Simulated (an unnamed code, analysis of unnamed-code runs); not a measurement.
# Al2ZnS4 (Fd-3m):H_i (bond centre, by S), thermodynamic levels from a 56-atom cell

Charge states of H_i (bond centre, by S) in Al2ZnS4 (Fd-3m), set against the band edges. Model: a cell of 56 host atoms with 1 H put in.

Method: place-levels on PBEsol runs: charge-transition levels and formation energies with image-charge correction and potential alignment at the atomic sites; PAW set soft_1, in the unnamed code.

## Step 1: Set-up

The cell holds 57 atoms: 16 Al, 8 Zn, 32 S and 1 H. Its edges and angles: a = 9.974 Å, b = 9.974 Å, c = 9.974 Å, α = 90.0°, β = 90.0°, γ = 90.0°. It derives from Al2ZnS4 (space group Fd-3m). Nearest the centre at fractional (0.317, 0.683, 0.683): H57 at 0.00 Å, S26 at 1.16 Å, Zn18 at 1.16 Å, S34 at 2.92 Å, S54 at 2.92 Å, S50 at 2.92 Å, Al12 at 3.18 Å, Al1 at 3.18 Å.

Known beforehand: the electronic dielectric constant, 6.54, and the static one, 11.03, from a response run on this crystal (DFPT, PBEsol) at that run's own cell.

The cell's shortest repeat is 10.0 Å.

## Step 2: The runs of each charge state

Levels follow from differences of total energies between charge states, each relaxed by itself.

Random displacements of about 0.05 Å break the site symmetry at the start, so that the relaxation can reach a distorted minimum if there is one. Forces are taken at the zone centre alone. The cell holds 1 electron fewer than the neutral one, with a uniform background that keeps it neutral on the whole.

The sampling was tested on the host first: at the k-points planned (1x1x1 Gamma-centred) its energy lies 0.037 eV an atom from the dense-mesh value, so the final energies take a denser sampling.

One state's input; the others differ in charge, spin, start and seed, and in occupations where the table says so.

Contents of qp1.relax_smeared/input.yaml:

```yaml
crystal:
  lattice:
    - [9.97351626, 0.0, 0.0]
    - [0.0, 9.97351626, 0.0]
    - [0.0, 0.0, 9.97351626]
  atoms:
    - { symbol: Al, position: [0.375, 0.375, 0.625] }
    - { symbol: Al, position: [0.375, 0.875, 0.125] }
    - { symbol: Al, position: [0.875, 0.375, 0.125] }
    - { symbol: Al, position: [0.875, 0.875, 0.625] }
    - { symbol: Al, position: [0.375, 0.125, 0.875] }
    - { symbol: Al, position: [0.375, 0.625, 0.375] }
    - { symbol: Al, position: [0.875, 0.125, 0.375] }
    - { symbol: Al, position: [0.875, 0.625, 0.875] }
    - { symbol: Al, position: [0.125, 0.125, 0.625] }
    - { symbol: Al, position: [0.125, 0.625, 0.125] }
    - { symbol: Al, position: [0.625, 0.125, 0.125] }
    - { symbol: Al, position: [0.625, 0.625, 0.625] }
    - { symbol: Al, position: [0.125, 0.375, 0.875] }
    - { symbol: Al, position: [0.125, 0.875, 0.375] }
    - { symbol: Al, position: [0.625, 0.375, 0.375] }
    - { symbol: Al, position: [0.625, 0.875, 0.875] }
    - { symbol: Zn, position: [0.25, 0.25, 0.25] }
    - { symbol: Zn, position: [0.25, 0.75, 0.75] }
    - { symbol: Zn, position: [0.75, 0.25, 0.75] }
    - { symbol: Zn, position: [0.75, 0.75, 0.25] }
    - { symbol: Zn, position: [0.0, 0.0, 0.0] }
    - { symbol: Zn, position: [0.0, 0.5, 0.5] }
    - { symbol: Zn, position: [0.5, 0.0, 0.5] }
    - { symbol: Zn, position: [0.5, 0.5, 0.0] }
    - { symbol: S, position: [0.38407402, 0.11592598, 0.11592598] }
    - { symbol: S, position: [0.38407402, 0.61592598, 0.61592598] }
    - { symbol: S, position: [0.88407402, 0.11592598, 0.61592598] }
    - { symbol: S, position: [0.88407402, 0.61592598, 0.11592598] }
    - { symbol: S, position: [0.36592598, 0.36592598, 0.86592598] }
    - { symbol: S, position: [0.36592598, 0.86592598, 0.36592598] }
    - { symbol: S, position: [0.86592598, 0.36592598, 0.36592598] }
    - { symbol: S, position: [0.86592598, 0.86592598, 0.86592598] }
    - { symbol: S, position: [0.38407402, 0.38407402, 0.38407402] }
    - { symbol: S, position: [0.38407402, 0.88407402, 0.88407402] }
    - { symbol: S, position: [0.88407402, 0.38407402, 0.88407402] }
    - { symbol: S, position: [0.88407402, 0.88407402, 0.38407402] }
    - { symbol: S, position: [0.36592598, 0.13407402, 0.63407402] }
    - { symbol: S, position: [0.36592598, 0.63407402, 0.13407402] }
    - { symbol: S, position: [0.86592598, 0.13407402, 0.13407402] }
    - { symbol: S, position: [0.86592598, 0.63407402, 0.63407402] }
    - { symbol: S, position: [0.13407402, 0.36592598, 0.63407402] }
    - { symbol: S, position: [0.13407402, 0.86592598, 0.13407402] }
    - { symbol: S, position: [0.63407402, 0.36592598, 0.13407402] }
    - { symbol: S, position: [0.63407402, 0.86592598, 0.63407402] }
    - { symbol: S, position: [0.13407402, 0.13407402, 0.86592598] }
    - { symbol: S, position: [0.13407402, 0.63407402, 0.36592598] }
    - { symbol: S, position: [0.63407402, 0.13407402, 0.36592598] }
    - { symbol: S, position: [0.63407402, 0.63407402, 0.86592598] }
    - { symbol: S, position: [0.11592598, 0.38407402, 0.11592598] }
    - { symbol: S, position: [0.11592598, 0.88407402, 0.61592598] }
    - { symbol: S, position: [0.61592598, 0.38407402, 0.61592598] }
    - { symbol: S, position: [0.61592598, 0.88407402, 0.11592598] }
    - { symbol: S, position: [0.11592598, 0.11592598, 0.38407402] }
    - { symbol: S, position: [0.11592598, 0.61592598, 0.88407402] }
    - { symbol: S, position: [0.61592598, 0.11592598, 0.88407402] }
    - { symbol: S, position: [0.61592598, 0.61592598, 0.38407402] }
  supercell: [1, 1, 1]
  defects:
    - { interstitial: { symbol: H, position: [0.317188, 0.682812, 0.682812] } }
total_charge: 1
basis:
  ecutwfc: 420
  xc_grid: 2
hamiltonian:
  xc: pbesol
  pseudopotentials: { kind: paw, paw: { folder: soft_1 }, xc_functional: pbe }
kpoints:
  mp_grid: { grid: [1, 1, 1] }
scf:
  occupations: { method: fermi_dirac, width: 0.01 }
  max_iter: 60
output:
  forces: true
  charged_corrections: { epsilon: 6.54, static_epsilon: 11.03 }
relax:
  f_tol: 0.01
  max_steps: 80
  random_displacement: { amplitude: 0.05, seed: 2322 }
checkpoint:
  write: "../qp1.relax_smeared.run"
  compress: false
  write_wavefunctions: true
  write_every: 100000
```

On the command line:

```bash
$ dft run input.yaml --threads 4 --pin off --max-ram 7536MiB --backend cpu --events-out ev --progress --plain --runs-dir out
```

Defect states can disperse in a cell of this size, so the energy is taken again at a 2×2×2 shifted mesh, on the relaxed structure.

The run of this state that the levels use, under PBEsol:

Contents of qp1.point/input.yaml:

```yaml
crystal:
  checkpoint: "../qp1.relax_smeared.run"
  host: checkpoint
total_charge: 1
basis:
  ecutwfc: 420
  xc_grid: 2
hamiltonian:
  xc: pbesol
  pseudopotentials: { kind: paw, paw: { folder: soft_1 }, xc_functional: pbe }
kpoints:
  mp_grid: { grid: [2, 2, 2], shift: [0.5, 0.5, 0.5] }
scf:
  occupations: { method: fermi_dirac, width: 0.01 }
  max_iter: 60
output:
  forces: true
  eigenvalues: true
  charged_corrections:
    epsilon: 6.54
    static_epsilon: 11.03
    defect_position: [0.317188, 0.682812, 0.682812]
  eigenstates: { localisation: true }
  populations: true
  band_densities: [{ bands: [v1, v1] }, { bands: [c1, c1] }]
  write_density: true
  write_potential: true
  volumetric_format: npy
checkpoint:
  read: "../qp1.relax_smeared.run"
  write: "../qp1.point.run"
  compress: false
  write_wavefunctions: false
  write_every: 100000
```

Relaxations under PBEsol at the zone centre alone; times on 4 threads of Arm Neoverse V2, shared host:

| charge | moment (μB) | occupations | outcome | steps | largest displacement against the far atoms (Å) | time |
| --- | --- | --- | --- | --- | --- | --- |
| 0 | 1 | fermi-dirac | converged | 9 | 0.62 | 84 s |
| +1 | 0 | fermi-dirac | converged | 11 | 0.83 | 51 s |

Single points under PBEsol at a 2×2×2 shifted mesh; times on 4 threads of Arm Neoverse V2, shared host:

| charge | moment (μB) | occupations | outcome | time |
| --- | --- | --- | --- | --- |
| 0 | 1 | fermi-dirac | converged | 2.4 min |
| +1 | 0 | fermi-dirac | converged | 75 s |

Distances (Å) from H57 to the nearest atoms after relaxation with PBEsol:

| charge | moment (μB) | 1. | 2. | 3. | 4. | 5. | 6. |
| --- | --- | --- | --- | --- | --- | --- | --- |
| 0 | 1 | S 1.48 | Zn 1.74 | S 2.96 | S 2.97 | S 2.97 | Al 3.32 |
| +1 | 0 | S 1.37 | Zn 2.16 | S 2.53 | Al 2.87 | S 3.08 | S 3.13 |

## Step 3: Placing the levels, PBEsol

A charged cell interacts with its images and the background, and its potential has another zero than the host's. place-levels removes the first by a point-charge model, screened by the static dielectric constant since the ions have relaxed around the charge, and the second by comparing potentials at atoms far from the defect.

The host is a run of the defect-free crystal in the same cutoffs, grids and k-points, so that basis and sampling errors cancel in part in the differences. Its band edges come from a run of the primitive cell that searches the zone for them. Chemical potentials are energies per atom of H (H2 molecule), run with the same functional and cutoff.

Contents of levels.point.yaml:

```yaml
host:
  run: host.point.run
  levels_from: { run: edges.point.run }
states: [q0_M1.point.run, qp1.point.run]
geometry_from:
  q0_M1.point.run: q0_M1.relax_smeared.run
  qp1.point.run: qp1.relax_smeared.run
  host.point.run: host.relax.run
chemical_potentials:
  H:
    energy: -15.609228
    dataset: "<sha256 of the dataset>"
epsilon: 6.54
static_epsilon: 11.03
vertical:
  - { from: qp1.point.run, to: qp1.point_neutral.run }
```

On the command line:

```bash
$ dft place-levels levels.point.yaml -- --threads 4 --pin off --max-ram 7536MiB
```

Numbers of over 12 decimals in the logs are rounded to 6 here.

Output:

```text
[... repeated set-up lines and file paths are left out, and long positions are rounded to six places ...]
(+1/0) 2.253 eV above the valence edge, 0.120 eV under the conduction edge
formation energy of charge +1: +0.187 eV with the Fermi level at the valence edge
formation energy of charge 0: +2.440 eV with the Fermi level at the valence edge
vertical +1 to 0: no energy, since no alignment is typed
  the change from vertical[0].from (qp1.point.run) to vertical[0].to (qp1.point_neutral.run): by its potential at epsilon 6.54 it stands at 0.196 0.753 0.802, with an rms radius of about 5.1 Å (3.0 2.9 3.0 Å across the planes of the cell's vectors); [...]
  edges by pbesol of host.levels_from (edges.point.run), its mesh sampled to repeats of 35.26 Å (the valence edge +0.101 eV and the conduction edge -0.305 eV from those of the host's own run), gap 2.373 eV; the host is sampled to repeats of 28.21 Å
  the defect's cells are sampled to repeats of 28.21 Å, like sampling
  charge +1: -63038.1728 eV with its correction of +0.182 eV, at epsilon 11.03, aligned at sites: -0.0038 eV, mean over 24 atomic sites at or beyond 4.99 Å from the defect at [0.3172, 0.6828, 0.6828], with +0.000000 for the charge's moments and without [...]
  charge 0: +0.000 eV for its dipole among its images, +0.000 omitted
  of states[1] (qp1.point.run): it parts from the run at its places by a charge that spreads by about 3 Å along one vector (1.7 Å or more is wide), by its potential at epsilon 6.54, taken for that of held ions (one typed too small widens it), where the cell [...]
  of states[0] (q0_M1.point.run): its displacements don't fall off away from the defect: farther atoms stand 0.014 Å off the host's places. [...]
  of vertical[0].from (qp1.point.run): its displacements don't fall off away from the defect: farther atoms stand 0.015 Å off the host's places. [...]
  of vertical[0].to (qp1.point_neutral.run): its displacements don't fall off away from the defect: farther atoms stand 0.015 Å off the host's places. [...]
```

Elapsed: 0.21 s, on 4 threads of Arm Neoverse V2, shared host.

Levels between the charges placed, in eV above the valence top:

|  | gap (eV) | (+1/0) |
| --- | --- | --- |
| PBEsol | 2.37 | 2.25 |

Corrections by state:

| charge | moment (μB) | image terms and alignment (eV) | band filling (eV) | ε used | over the lowest of its charge, as the program ranks them, band filling apart (eV) |
| --- | --- | --- | --- | --- | --- |
| +1 | 0.0 | 0.182 | - | 11.03 | 0.000 |
| 0 | 1.0 | 0.000 | - | - | 0.000 |

The charged structures listed were also run neutral, and place-levels reads from each pair, by the potential or the spins, how wide the charge is by which they differ; that can be the carrier of either run.

| charge | rms radius (Å) | spread where it is widest against the cell (Å) | wide from (Å) | reading |
| --- | --- | --- | --- | --- |
| +1 | 5.1 | 3.00 | 1.73 | wide |

The neutral runs of these pairs need not share the spin of the lowest neutral state, and very wide values only mean spread over the cell.

From the program's caveats on the states, each cut to its opening words:

- charge +1: it parts from the run at its places by a charge that spreads by about 3 Å along one vector (1.7 Å or more is wide), by its potential at epsilon 6.54, taken for [...]
- charge +1: its displacements don't fall off away from the defect: farther atoms stand 0.015 Å off the host's places
- charge 0 (1 μB): its displacements don't fall off away from the defect: farther atoms stand 0.014 Å off the host's places

Chemical potentials of the elements' reference phases, run alike. Formation energies (elemental references), with the Fermi level at the valence top and at the conduction bottom (gap 2.37 eV):

| charge | at valence top (eV) | at conduction bottom (eV) | correction included (eV) |
| --- | --- | --- | --- |
| +1 | 0.19 | 2.56 | 0.18 |
| 0 | 2.44 | 2.44 | 0.00 |

(Fermi level (eV), lowest formation energy (eV)): (0.00, 0.19), (0.22, 0.40), (0.43, 0.62), (0.65, 0.83), (0.86, 1.05), (1.08, 1.26), (1.30, 1.48), (1.51, 1.70), (1.73, 1.91), (1.94, 2.13), (2.16, 2.34), (2.37, 2.44)

## Step 4: The same at the relaxations' own k-points

The relaxations' own energies give the levels at their sampling, for comparison.

Contents of levels.relax_mesh.yaml:

```yaml
host:
  run: host.relax.run
  levels_from: { run: edges.relax.run }
states: [q0_M1.relax_smeared.run, qp1.relax_smeared.run]
chemical_potentials:
  H:
    energy: -15.609228
    dataset: "<sha256 of the dataset>"
```

On the command line:

```bash
$ dft place-levels levels.relax_mesh.yaml -- --threads 4 --pin off --max-ram 7536MiB
```

Output:

```text
(+1/0) 1.906 eV above the valence edge, 0.467 eV under the conduction edge
formation energy of charge +1: +0.169 eV with the Fermi level at the valence edge
formation energy of charge 0: +2.075 eV with the Fermi level at the valence edge
  edges by pbesol of host.levels_from (edges.relax.run), its mesh sampled to repeats of 35.26 Å (the valence edge -0.002 eV and the conduction edge -0.007 eV from those of the host's own run), gap 2.373 eV; the host is sampled to repeats of 9.97 Å
[... the lines on each state left out ...]
```

Wall time 0.09 s (4 threads).

Levels between neighbouring charges, in eV above the valence top:

|  | gap (eV) | (+1/0) |
| --- | --- | --- |
| the zone centre alone | 2.37 | 1.91 |
| a 2×2×2 shifted mesh | 2.37 | 2.25 |

Going from the zone centre alone to a 2×2×2 shifted mesh moves the levels that carry no band-filling term by up to 0.35 eV and formation energies against the elements by up to 0.36 eV.

## Step 5: Another choice

In this try the input is made faulty on purpose, to show what that does.

Another version of the file is tried.

levels.try0.yaml is levels.point.yaml with these lines changed:

```diff
+defect_position:
+  qp1.point.run: [0.5672, 0.9328, 0.9328]
```

On the command line:

```bash
$ dft place-levels levels.try0.yaml -- --threads 4 --pin off --max-ram 7536MiB
```

Output:

```text
Error: states: the alignment at the far atoms does not stand for every charged run (states[1] (qp1.point.run): no potential alignment: what the cell's atoms and the host's sites leave over but for strayed atoms and the sites that these left (strays included: [...]
```

The job ended after 0.19 s (4 threads of Arm Neoverse V2, shared host).

The change: the charge placed away from the defect.

The command refused this file.

## Step 6: What came out

```
gap of the host                                                             : 2.37 eV (PBEsol)
level (plus 1/0)                                                            : 2.25 eV above the valence top
lowest of the charges placed, just above the valence top (0.02 eV)          : +1
lowest of the charges placed, just below the conduction bottom (0.02 eV)    : 0
lowest formation energy at mid-gap of the charges run, elemental references : 1.37 eV
```

What this shows: Of the charges placed (0 and +1), the lowest changes at 2.25 eV (+1/0) above the valence top, in a gap of 2.37 eV. (+1/0) lies nearer to a band edge than the share of the finite-size correction in it (0.18 eV), and that correction holds for a localised charge alone. (+1/0) lies 0.12 eV from a band edge, less than the doubt on such levels. Charges above +1 and below 0 were not placed, so these runs say nothing of levels that involve them. States placed: +1 at 0 μB; 0 at 1 μB. Other spin states or structures, where not listed, weren't placed. H is taken at its element; compounds, which aren't counted here, bound the chemical potentials and would shift these formation energies. Going from the zone centre alone to a 2×2×2 shifted mesh moves the levels that carry no band-filling term by up to 0.35 eV and formation energies against the elements by up to 0.36 eV. What this leaves open: PBEsol makes the gap too small and tends to spread out bound carriers; force components of up to 0.14 eV/Å remain in a run at the final settings.

[Logs are printed without paths, hosts, clocks, repeated set-up lines and the standing remarks that a program may print on its own settings, such as how far it seeks lower states.]

[Hosts, paths, dates, database ids (printed as entryN), source tags and the programs' standing remarks are cut or masked in the printed files.]

[Where a table of states has a column of steps, it counts the stored structures, which are thinned; the runs took as many ionic steps or more.]

[A defect's name tells the site on which it was built; relaxed atoms can leave that site.]

[For some hosts the program warned that the k-mesh of the response run may be too coarse for force constants and the static dielectric constant; such warnings are not shown here.]
